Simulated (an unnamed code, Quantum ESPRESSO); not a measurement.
# LiC (Immm): modes at Γ and the response to a field, part 3 of 3

Aim: the zone-centre modes of LiC (Immm).

Quantum ESPRESSO 7.5; DFT LDA, scalar-relativistic, plane waves, GBRV ultrasoft pseudopotentials.

So far. Step 5 (Zone-centre response): The acoustic modes at Γ come out as far as 11.5 cm⁻¹ from zero, where they should vanish, a sizeable error of basis and grid; the Born charges miss their sum rule by 0.013 e, which is good. Step 6 (Zone-centre analysis): The rule also moves an optical mode by 0.4 cm⁻¹. The relaxed cell has a, b, c = 3.505, 4.741, 5.196 Å (conventional setting).

### 8. Sum rules set otherwise (asr crystal)

The rule can be imposed in more than one way; the choices should agree where the raw error is small.

dynmat.in reads:

```
 &input
    fildyn='g.dyn',
    asr='crystal',
    fileig='dynmat.eig',
    lperm=.true.,
 /
```

Started as:

```sh
$ dynmat.x -in dynmat.in > dynmat.out
```

What it wrote:

```text
[banner, memory and clock lines left out]
Program DYNMAT v.7.5

     Reading Dynamical Matrix from file g.dyn
     ...Force constants read
     ...epsilon and Z* read
     Acoustic Sum Rule: || Z*(ASR) - Z*(orig)|| =    1.063192E-02
     Acoustic Sum Rule: ||dyn(ASR) - dyn(orig)||=    1.941187E-04
     A direction for q was not specified:TO-LO splitting will be absent

     Polarizability (A^3 units)
     multiply by 0.543157 for Clausius-Mossotti correction
         7.331180    0.000000    0.000000
        -0.000000   10.293681   -0.000000
         0.000000    0.000000    8.376652

     IR activities are in (D/A)^2/amu units

# mode   [cm-1]    [THz]      IR
    1     -0.00   -0.0000    0.0000
    2     -0.00   -0.0000    0.0000
    3      0.00    0.0000    0.0000
    4    300.86    9.0195    0.0000
    5    330.29    9.9019    0.0000
    6    364.16   10.9172    0.0000
    7    399.95   11.9901    9.1402
    8    401.96   12.0505    8.8546
    9    436.31   13.0804    0.0000
   10    459.92   13.7880    7.7234
   11    494.02   14.8104    0.0000
   12   1927.27   57.7781    0.0000

Electronic dielectric permittivity tensor (relative, adimensional)
         3.134316    0.000000    0.000000
        -0.000000    3.996785   -0.000000
         0.000000    0.000000    3.438683

 ... with zone-center polar mode contributions
         5.957778   -0.000000    0.000000
        -0.000000    5.800948    0.000000
         0.000000    0.000000    6.146551

[end of the log left out, with the tail of the file of modes that dynmat.x writes under the same name]
```

Numbers from this step:

| Quantity | Value |
| --- | --- |
| lowest optical zone-centre mode | 300.9 cm⁻¹ |
| mean static dielectric constant | 5.968 |

Zone-centre frequencies as printed; negative means imaginary. Modes:

| mode | frequency (cm⁻¹) |
| --- | --- |
| 1 | 0 |
| 2 | 0 |
| 3 | 0 |
| 4 | 300.9 |
| 5 | 330.3 |
| 6 | 364.2 |
| 7 | 399.9 |
| 8 | 402 |
| 9 | 436.3 |
| 10 | 459.9 |
| 11 | 494 |
| 12 | 1927 |

Against the first rule no mode moves by more than 0.4 cm⁻¹.

### 9. Modes along a direction of q (1 0 0)

A longitudinal polar mode sets up a macroscopic field that stiffens it; the term hangs on the direction from which q goes to zero.

dynmat.in reads:

```
 &input
    fildyn='g.dyn',
    asr='simple',
    fileig='dynmat.eig',
    q(1)=1.0,
    q(2)=0.0,
    q(3)=0.0,
 /
```

Started as:

```sh
$ dynmat.x -in dynmat.in > dynmat.out
```

What it wrote:

```text
[banner, memory and clock lines left out]
Program DYNMAT v.7.5

     Reading Dynamical Matrix from file g.dyn
     ...Force constants read
     ...epsilon and Z* read

     Polarizability (A^3 units)
     multiply by 0.543157 for Clausius-Mossotti correction
         7.331180    0.000000    0.000000
        -0.000000   10.293681   -0.000000
         0.000000    0.000000    8.376652

     IR activities are in (D/A)^2/amu units

# mode   [cm-1]    [THz]      IR
    1     -0.00   -0.0000    0.0000
    2      0.00    0.0000    0.0000
    3      0.00    0.0000    0.0000
    4    301.00    9.0236    0.0000
    5    330.65    9.9127    0.0000
    6    364.26   10.9201    0.0000
    7    402.09   12.0544    8.8546
    8    436.69   13.0915    0.0000
    9    460.07   13.7925    7.7234
   10    494.16   14.8145    0.0000
   11    551.54   16.5347    9.1402
   12   1927.27   57.7782    0.0000

[end of the log left out, with the tail of the file of modes that dynmat.x writes under the same name]
```

This step gave:

```
highest mode moved by the LO-TO term : 551.5 cm⁻¹
```

Zone-centre frequencies as printed; negative means imaginary. Modes:

| mode | frequency (cm⁻¹) |
| --- | --- |
| 1 | 0 |
| 2 | 0 |
| 3 | 0 |
| 4 | 301 |
| 5 | 330.6 |
| 6 | 364.3 |
| 7 | 402.1 |
| 8 | 436.7 |
| 9 | 460.1 |
| 10 | 494.2 |
| 11 | 551.5 |
| 12 | 1927 |

The field moves one mode, from 400 to 552 cm⁻¹; the others stay.

### 10. The LO-TO splitting (0 0 1)

dynmat.in reads:

```
 &input
    fildyn='g.dyn',
    asr='simple',
    fileig='dynmat.eig',
    q(1)=0.0,
    q(2)=0.0,
    q(3)=1.0,
 /
```

Started as:

```sh
$ dynmat.x -in dynmat.in > dynmat.out
```

What it wrote:

```text
[banner, memory and clock lines left out]
Program DYNMAT v.7.5

     Reading Dynamical Matrix from file g.dyn
     ...Force constants read
     ...epsilon and Z* read

     Polarizability (A^3 units)
     multiply by 0.543157 for Clausius-Mossotti correction
         7.331180    0.000000    0.000000
        -0.000000   10.293681   -0.000000
         0.000000    0.000000    8.376652

     IR activities are in (D/A)^2/amu units

# mode   [cm-1]    [THz]      IR
    1     -0.00   -0.0000    0.0000
    2     -0.00   -0.0000    0.0000
    3      0.00    0.0000    0.0000
    4    301.00    9.0236    0.0000
    5    330.65    9.9127    0.0000
    6    364.26   10.9201    0.0000
    7    400.13   11.9955    9.1402
    8    436.69   13.0915    0.0000
    9    460.07   13.7925    7.7234
   10    494.16   14.8145    0.0000
   11    537.51   16.1141    8.8546
   12   1927.27   57.7782    0.0000

[end of the log left out, with the tail of the file of modes that dynmat.x writes under the same name]
```

Numbers from this step:

```
highest mode moved by the LO-TO term : 537.5 cm⁻¹
```

Zone-centre frequencies as printed; negative means imaginary. Modes:

| mode | frequency (cm⁻¹) |
| --- | --- |
| 1 | 0 |
| 2 | 0 |
| 3 | 0 |
| 4 | 301 |
| 5 | 330.6 |
| 6 | 364.3 |
| 7 | 400.1 |
| 8 | 436.7 |
| 9 | 460.1 |
| 10 | 494.2 |
| 11 | 537.5 |
| 12 | 1927 |

The field moves one mode, from 402 to 538 cm⁻¹; the others stay.

### 11. Modes along a direction of q (1 1 1)

dynmat.in reads:

```
 &input
    fildyn='g.dyn',
    asr='simple',
    fileig='dynmat.eig',
    q(1)=1.0,
    q(2)=1.0,
    q(3)=1.0,
 /
```

Started as:

```sh
$ dynmat.x -in dynmat.in > dynmat.out
```

What it wrote:

```text
[banners, grids, parts of the stress and lines that vanish by symmetry left out]
[banner, memory and clock lines left out]
Program DYNMAT v.7.5

     Reading Dynamical Matrix from file g.dyn
     ...Force constants read
     ...epsilon and Z* read

     Polarizability (A^3 units)
     multiply by 0.543157 for Clausius-Mossotti correction
         7.331180    0.000000    0.000000
        -0.000000   10.293681   -0.000000
         0.000000    0.000000    8.376652

     IR activities are in (D/A)^2/amu units

# mode   [cm-1]    [THz]      IR
    1     -0.00   -0.0000    0.0000
    2     -0.00   -0.0000    0.0000
[...]
11    549.10   16.4617    8.3448
   12   1927.27   57.7782    0.0000

[end of the log left out, with the tail of the file of modes that dynmat.x writes under the same name]
```

Read from the output:

```
highest mode moved by the LO-TO term : 549.1 cm⁻¹
```

Zone-centre frequencies as printed; negative means imaginary. Modes:

| mode | frequency (cm⁻¹) |
| --- | --- |
| 1 | 0 |
| 2 | 0 |
| 3 | 0 |
| 4 | 301 |
| 5 | 330.6 |
| 6 | 364.3 |
| 7 | 401.1 |
| 8 | 436.7 |
| 9 | 437.3 |
| 10 | 494.2 |
| 11 | 549.1 |
| 12 | 1927 |

The field moves 3 modes; the highest of them now lies at 549 cm⁻¹, where the highest that moved away lay at 460.

### 12. Cross-check with the unnamed code

The same cell goes through another code, with its own cutoff. The potentials differ. Its k mesh is centred on Γ.

This step: DFT LDA, scalar-relativistic, plane waves, PseudoDojo norm-conserving pseudopotentials (unnamed code).

input.yaml reads:

```yaml
crystal:
  lattice:
    - [-1.752426813, 2.370389298, 2.59779806]
    - [1.752426813, -2.370389298, 2.59779806]
    - [1.752426813, 2.370389298, -2.59779806]
  atoms:
    - { symbol: Li, position: [0.7386409556, 0.2386409556, 0.5] }
    - { symbol: Li, position: [0.2613590444, 0.7613590444, 0.5] }
    - { symbol: C, position: [0.1319045405, 0.0, 0.1319045405] }
    - { symbol: C, position: [0.8680954595, 0.0, 0.8680954595] }
kpoints:
  mp_grid: { grid: [8, 8, 8] }
hamiltonian:
  xc: lda
  pseudopotentials: { kind: nc, accuracy: standard }
scf:
  occupations: { method: fixed }
output:
  eigenvalues: true
phonons:
  method: dfpt
  dielectric: true
  rigid_motions: translations
```

Started as:

```sh
$ dft run input.yaml --threads 4 --pin off --max-ram 8192MiB --backend cpu --events-out ev --progress --plain --runs-dir out
```

What it wrote:

```text
Engine: dft, aarch64-unknown-linux-gnu
Pseudopotentials: kind: nc
Pseudopotential: Li, nc, valence charge 3, recommended cutoff 1006.821291 eV (normal), Li.nc.paw (PseudoDojo's, or run here from an input of PseudoDojo's; its table is named by hamiltonian.pseudopotentials.accuracy)
Pseudopotential: C, nc, valence charge 4, recommended cutoff 1115.666836 eV (normal), C.nc.paw (PseudoDojo's, or run here from an input of PseudoDojo's; its table is named by hamiltonian.pseudopotentials.accuracy)
Functional definition: SPW92
  exchange = slater_x
  correlation = pw_c
Crystal: 4 atoms, lattice volume = 43.164 Å³
Basis set: ecut = 1115.666836 eV, 3659 PW (Γ), exchange–correlation on 90×90×90 points (8 copies of the dense FFT grid, shifted against one another)
Bands: 11, of which v1, the nominal top of the filled ones, is band 7 counted from 1 (6 counted from 0)
Symmetry: 8 space group operations
k-points: 260 of 512 (irreducible under 1 space group operation, time reversal used)
Non-local potential: Li, projectors of the file, l = 0: 2, l = 1: 2
Non-local potential: C, projectors of the file, l = 0: 2, l = 1: 2
Initial density: superposition of atomic densities (chi_scale 0.1, normalization cell, long waves kept (reshape's long-wave potential 0.00 eV rms))
Initial wavefunctions: pseudopotential atomic-orbital guess
Functional: x = slater, c = lda
SCF iter   1: F=—  HF=-716.816640 eV  |F-HF|=—  |Δ(HF+E_count)|=         —  Δρ=9.73e-2  dr2=3.78e0  ethr=3.10e-3  ⟨swp⟩=4.8  Hψ=16705  notcnv=0  defer=515
preconditioner: auto → none  [insulator: Δε(μ)=4.147 eV  Ē_g=12.128 eV  n_scr=12 (ndim 8)  ℏωp=17.9 eV  f_vac=0.000  ε∞_Penn≈3.2]
SCF iter   2: F=—  HF=-715.432928 eV  |F-HF|=—  |Δ(HF+E_count)|=    1.38e0  Δρ=3.18e-2  dr2=2.23e-1  ethr=3.10e-3  ⟨swp⟩=3.0  Hψ=7440  notcnv=0  defer=492
SCF iter   3: F=—  HF=-715.357789 eV  |F-HF|=—  |Δ(HF+E_count)|=   7.51e-2  Δρ=1.34e-2  dr2=3.59e-2  ethr=1.59e-3  ⟨swp⟩=3.2  Hψ=4470  notcnv=0  defer=514
SCF iter   4: F=—  HF=-715.346433 eV  |F-HF|=—  |Δ(HF+E_count)|=   1.14e-2  Δρ=1.14e-3  dr2=2.25e-4  ethr=2.56e-4  ⟨swp⟩=2.0  Hψ=4689  notcnv=0  defer=519
SCF iter   5: F=—  HF=-715.346393 eV  |F-HF|=—  |Δ(HF+E_count)|=   3.92e-5  Δρ=1.92e-4  dr2=1.72e-5  ethr=1.61e-6  ⟨swp⟩=2.7  Hψ=5713  notcnv=0  defer=519
SCF iter   6: F=—  HF=-715.346387 eV  |F-HF|=—  |Δ(HF+E_count)|=   6.63e-6  Δρ=1.54e-5  dr2=7.67e-8  ethr=1.23e-7  ⟨swp⟩=2.2  Hψ=3955  notcnv=0  defer=378
SCF iter   7: F=—  HF=-715.346388 eV  |F-HF|=—  |Δ(HF+E_count)|=   1.24e-6  Δρ=2.87e-6  dr2=1.74e-9  ethr=5.48e-10  ⟨swp⟩=2.8  Hψ=5266  notcnv=0  defer=95
SCF iter   8: F=—  HF=-715.346388 eV  |F-HF|=—  |Δ(HF+E_count)|=  4.85e-10  Δρ=9.27e-7  dr2=1.29e-10  ethr=1.00e-12  ⟨swp⟩=10.2  Hψ=21125  notcnv=0
SCF iter   9: F=-715.346388 eV  HF=-715.346388 eV  |F-HF|=5.57e-12  |Δ(HF+E_count)|=  5.00e-11  Δρ=2.34e-7  dr2=9.23e-12  ethr=1.00e-12  ⟨swp⟩=6.9  Hψ=12631  notcnv=0
SCF 1 converged in 9 iterations: F = -715.346388 eV  dr2 = 9.23e-12
NSCF: frozen V_eff on 4 k-points
DFPT response loops at Γ: preconditioner auto → none (the input reference at scf.mixing.eps_inf says where Resta's filter doesn't serve); β = 0.50; Broyden in place of MSR1
SCF converged after 9 iterations
Free energy (F): -715.346388 eV
Harris-Foulkes:  -715.346388 eV  (|F-HF|=5.57e-12)
Internal energy: -715.346388 eV  (E = F + TS)
E sigma→0 (E₀):  -715.346388 eV
Fermi energy:    1.267090 eV
--- Per-component energies (eV) ---
  E_band       = -187.844467
  E_kinetic    = 501.047420
  E_local      = -520.384414  (includes V_loc(G=0)·N_el)
  E_nonlocal   = -257.534859
  E_hartree    = 164.369422
  E_xc         = -201.549897
  E_vxc        = -239.711473  (∫ρ·V_xc dr)
  E_ewald      = -401.294059
  E_smearing   = -0.000000  (= −TS)
  E_closure    = 0.000000  (closes the sum)
  Σ components = -715.346388   (vs F -715.346388, Δ=0.00e0)
--- Band table (eV; the first three rows and the last of 260) ---
  k-point 0: bands = [... 3 lower, -0.7206, -0.6853, 0.8871, 1.0134, 4.3166, 7.7819, 9.3568, 11.3439]
  k-point 1: bands = [... 3 lower, -1.3131, -0.1047, 0.6470, 0.7913, 4.6978, 7.2126, 9.6710, 11.0009]
  k-point 2: bands = [... 3 lower, -1.7476, -0.1885, 0.1819, 0.7848, 5.5557, 5.9732, 10.2187, 11.3187]
  k-point 259: bands = [... 3 lower, -2.8241, -1.0146, 0.0345, 0.3251, 8.5564, 9.1389, 9.1442, 11.1256]
--- Phonons (Γ-DFPT): 6 representative perturbations + reference, on 260 of 512 k-points (Σ response iterations 21) ---
  k mesh reduced under 1 symmetry operation, with k and −k counted as one. Each operation leaves every solved perturbation unchanged. A smaller set is not considered because the run solves the response to a homogeneous field
  ASR residual: 2.507e-4 → 0.000e0 eV/Å²; symmetrization residual: 1.029e-6 eV/Å²
  ASR residual per site (eV/Å²): 6.08e-5 6.08e-5 2.51e-4 2.51e-4
  Γ frequencies (cm⁻¹): 0.00 0.00 0.00 299.63 330.23 362.73 399.58 401.82 436.58 459.96 493.98 1910.31
  ε∞ (high-frequency dielectric tensor):
        3.132377     0.000000     0.000000
        0.000000     3.990607     0.000000
        0.000000     0.000000     3.437684
  ε⁰ (static dielectric tensor: ions relaxed, cell fixed):
        5.975945    -0.000000    -0.000000
       -0.000000     5.807819     0.000000
       -0.000000     0.000000     6.163166
  ε⁰ − ε∞ (ionic part):
        2.843569    -0.000000    -0.000000
       -0.000000     1.817212     0.000000
       -0.000000     0.000000     2.725481
  softest optical mode at Γ: 299.63 cm⁻¹; the repairs (sum rule, projections) moved no ω² at Γ by more than (2.48 cm⁻¹)²
  Born effective charges Z* (e; rows j = field, columns β = displacement):
    site 0:
         0.93590    0.00000    0.00000
         0.00000    0.86121    0.00000
         0.00000    0.00000    0.92138
    site 1:
         0.93590    0.00000    0.00000
         0.00000    0.86121    0.00000
         0.00000    0.00000    0.92138
    site 2:
        -0.93590    0.00000    0.00000
         0.00000   -0.86121    0.00000
         0.00000    0.00000   -0.92138
    site 3:
        -0.93590    0.00000    0.00000
         0.00000   -0.86121    0.00000
         0.00000    0.00000   -0.92138
  Z* charge neutrality: 2.968e-5 e pre-enforcement
  k-mesh period / interband length: 31.4 Å / 1.39 Å = 22.59 at k = (0.0000, 0.0000, 0.0000), direct gap 3.303 eV — 14 or more, which is no proof of convergence
  optical modes at Γ without the LO–TO term, one row a degenerate level:
      ω (cm⁻¹)  modes    IR ((D/Å)²/amu)
        299.63      1             0.0000
        330.23      1             0.0000
        362.73      1             0.0000
        399.58      1             9.1885
        401.82      1             8.9056
        436.58      1             0.0000
        459.96      1             7.7805
        493.98      1             0.0000
       1910.31      1             0.0000
  optical modes at Γ + LO–TO along q̂ = [1.0000, 0.0000, 0.0000]:
      ω (cm⁻¹)  modes    IR ((D/Å)²/amu)
        299.63      1             0.0000
        330.23      1             0.0000
        362.73      1             0.0000
        401.82      1             8.9056
        436.58      1             0.0000
        459.96      1             7.7805
        493.98      1             0.0000
        551.92      1             9.1885
       1910.31      1             0.0000
  optical modes at Γ + LO–TO along q̂ = [0.0000, 1.0000, 0.0000]:
      ω (cm⁻¹)  modes    IR ((D/Å)²/amu)
        299.63      1             0.0000
[...]
493.98      1             0.0000
        554.89      1             7.7805
       1910.31      1             0.0000
  optical modes at Γ + LO–TO along q̂ = [0.0000, 0.0000, 1.0000]:
      ω (cm⁻¹)  modes    IR ((D/Å)²/amu)
        299.63      1             0.0000
        330.23      1             0.0000
        362.73      1             0.0000
        399.58      1             9.1885
        436.58      1             0.0000
        459.96      1             7.7805
        493.98      1             0.0000
        538.02      1             8.9056
       1910.31      1             0.0000
```

Wall time 88 s (4 threads); peak memory 1.7 GiB; 5.8 min of CPU time.

Read from the output:

- gap on the k-mesh: 3.049 eV
- sum-rule residual before enforcement: 2.51e-4 eV/Å²
- miss of the charge sum rule: 2.97e-5 e
- highest optical zone-centre mode (no LO-TO term): 1910 cm⁻¹
- lowest optical zone-centre mode: 299.6 cm⁻¹
- mean high-frequency dielectric constant: 3.520
- largest Born charge in size (third of the trace): 0.9062 e
- mean static dielectric constant: 5.982
- highest mode moved by the LO-TO term: 554.9 cm⁻¹

Transverse modes. Lines of the infrared spectrum (strongest = 100):

| position (cm⁻¹) | label | IR intensity ((D/Å)²/amu), degenerate modes summed, relative |
| --- | --- | --- |
| 300 | B3g | 0.0 |
| 330 | B2g | 0.0 |
| 363 | B1g | 0.0 |
| 400 | B3u | 100 |
| 402 | B1u | 97 |
| 437 | B3g | 0.0 |
| 460 | B2u | 85 |
| 494 | Ag | 0.0 |
| 1910 | Ag | 0.0 |

### 13. The two compared: QE GBRV and the unnamed code, PseudoDojo

Numbers from this step:

```yaml
root_mean_square_difference: 5.7 cm⁻¹
largest_difference: 16.96 cm⁻¹
```

Frequencies side by side, by row:

| q (reciprocal lattice) | mode | QE GBRV (cm⁻¹) | unnamed code, PseudoDojo (cm⁻¹) |
| --- | --- | --- | --- |
| 0 0 0 | 1 | 0 | 0 |
| 0 0 0 | 2 | 0 | 0 |
| 0 0 0 | 3 | 0 | 0 |
| 0 0 0 | 4 | 301 | 299.6 |
| 0 0 0 | 5 | 330.6 | 330.2 |
| 0 0 0 | 6 | 364.3 | 362.7 |
| 0 0 0 | 7 | 400.1 | 399.6 |
| 0 0 0 | 8 | 402.1 | 401.8 |
| 0 0 0 | 9 | 436.7 | 436.6 |
| 0 0 0 | 10 | 460.1 | 460 |
| 0 0 0 | 11 | 494.2 | 494 |
| 0 0 0 | 12 | 1927 | 1910 |

The two runs side by side. Further quantities:

| quantity | QE GBRV | unnamed code, PseudoDojo |
| --- | --- | --- |
| mean ε∞ | 3.523 | 3.52 |
| largest Born charge in size (e; the first before, the second after the charge sum rule) | 0.906 | 0.906 |

At the zone centre the largest difference (acoustic modes at Γ apart) is 0.9 % of the highest mode.

### 14. What came out

```
space group after relaxation                                           : Immm
volume per atom                                                        : 10.8 Å³
gap on the k-mesh                                                      : 3.06 eV
highest optical zone-centre mode (no LO-TO term)                       : 1927 cm⁻¹
lowest optical zone-centre mode                                        : 301 cm⁻¹
highest mode moved by the LO-TO term                                   : 551.5 cm⁻¹
mean high-frequency dielectric constant                                : 3.52
largest Born charge in size (third of the trace)                       : 0.906 e
mean static dielectric constant                                        : 5.97
imaginary optical modes at the zone centre (no q mesh in this session) : none
largest difference from the unnamed code, PseudoDojo                             : 17.0 cm⁻¹
```

In words: At the LDA level the optical modes of LiC (Immm) at the zone centre (no LO-TO term) run from 301 to 1927 cm⁻¹. Along the directions run, the highest mode that the macroscopic field moves lies at 552 cm⁻¹. Lattice motion raises the mean dielectric constant from 3.523 to 5.967. Of the 9 optical modes, 6 are Raman active alone and 3 are infrared active alone; inversion symmetry keeps the two sets apart. QE GBRV and the unnamed code, PseudoDojo differ by 5.7 cm⁻¹ in the root mean square and by 17.0 cm⁻¹ at most, 0.9 % of the highest mode compared (acoustic modes at Γ left out); the two use different potentials, and the cell was not relaxed for the second set. These are harmonic frequencies at zero temperature: anharmonic shifts and linewidths and thermal expansion are left out. The LDA runs differ in the fit of the correlation energy, Perdew-Zunger in some and Perdew-Wang in others.

[Host names and launcher messages were left out of these logs when they were recorded.]

[Logs are printed without paths, hosts, clocks, repeated set-up lines and the standing remarks that a program may print on its own settings, such as how far it seeks lower states.]

[Hosts, paths, dates, database ids (printed as entryN), source tags and the programs' standing remarks are cut or masked in the printed files.]
